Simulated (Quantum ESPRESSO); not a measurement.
## Fixed-spin-moment curve of MnAs

How stiff is the total moment of MnAs, and does E(M) have further minima?

Calculated with Quantum ESPRESSO 7.5; PBEsol; plane waves with GBRV 1.5 PBEsol potentials, no spin-orbit coupling.

The database entry behind the starting cell differs from later determinations by our own check (0.1 to 0.3 % short, probably kX units), so it need not match the best structure at ambient conditions.

## Step 1: The structure

The structure is hexagonal, space group P6_3/mmc (No. 194). Conventional cell: a = 3.710 Å, b = 3.710 Å, c = 5.691 Å, α = 90.00°, β = 90.00°, γ = 120.00°. Nearest to Mn lie 6 As at 2.57 Å and 2 Mn at 2.85 Å. Nearest to As lie 6 Mn at 2.57 Å. Farther neighbours are not listed.

The cell comes from the Crystallography Open Database.

## Step 2: No moment imposed

Input file pw.in:

```
&CONTROL
  calculation = 'scf'
  prefix = 'pwscf'
  outdir = './tmp'
  pseudo_dir = './pseudo'
  disk_io = 'nowf'
  tprnfor = .true.
  tstress = .true.
/
&SYSTEM
  ibrav = 0
  celldm(1) = 8
  nat = 4
  ntyp = 2
  ecutwfc = 40
  ecutrho = 280
  nbnd = 32
  occupations = 'smearing'
  smearing = 'fd'
  degauss = 0.00367493
  nspin = 2
  starting_magnetization(1) = 0.2333
  starting_magnetization(2) = 0
/
&ELECTRONS
  conv_thr = 8d-09
  electron_maxstep = 150
  mixing_beta = 0.3
/
ATOMIC_SPECIES
Mn     54.9380 mn_pbesol_v1.5.uspp.F.UPF
As     74.9216 as_pbesol_v1.uspp.F.UPF
CELL_PARAMETERS alat
   0.8763604902952    0.0000000000000    0.0000000000000
  -0.4381802451476    0.7589504474591    0.0000000000000
   0.0000000000000    0.0000000000000    1.3443039219057
ATOMIC_POSITIONS crystal
Mn      0.0000000000    0.0000000000    0.0000000000
Mn      0.0000000000    0.0000000000    0.5000000000
As      0.3333333333    0.6666666667    0.2500000000
As      0.6666666667    0.3333333333    0.7500000000
K_POINTS automatic
8 8 8 0 0 0
```

Launch:

```
> OMP_NUM_THREADS=1 mpirun -n 2 pw.x -nk 2 -in pw.in > pw.out
```

The runs that follow: moment fixed at 0 μB; moment fixed at 1.402 μB; moment fixed at 2.805 μB; all moments.

What does the calculation give for the energy at zero total moment?

At zero total moment the site moments vanish, so the 1568 meV a cell is the energy of forming them. The points show one minimum alone. All runs start parallel; opposed orders may lie lower.

* moment of the free run: 6.23 μB a cell
* energy at zero total moment: 1568 meV a cell over the lowest
* ΔE/ΔM² from the lowest point to 7.01 and to 5.61 μB: 136 and 136 meV/μB²

Wall times in the study that this comes from, which may hold more runs than are used here (Quantum ESPRESSO's pw.x, SCF, PBEsol, spin-polarised, MnAs, 4 atoms, k-mesh 8×8×8, cutoff 544.2 eV): 8 runs, 30 to 37 s each, on 2 MPI ranks of AMD EPYC 9R45 (Zen 5), shared host.

[Logs and program files are shortened in this print: banners, set-up blocks, solver, clock and traceback lines can be left out without a mark of their own.]

[Logs are printed without paths, hosts, clocks, repeated set-up lines and the standing remarks that a program may print on its own settings, such as how far it seeks lower states.]

[Hosts, paths, dates, database ids (printed as entryN), source tags and the programs' standing remarks are cut or masked in the printed files.]

[Where a cell is said to come from a database of computed structures, the database is the Materials Project.]
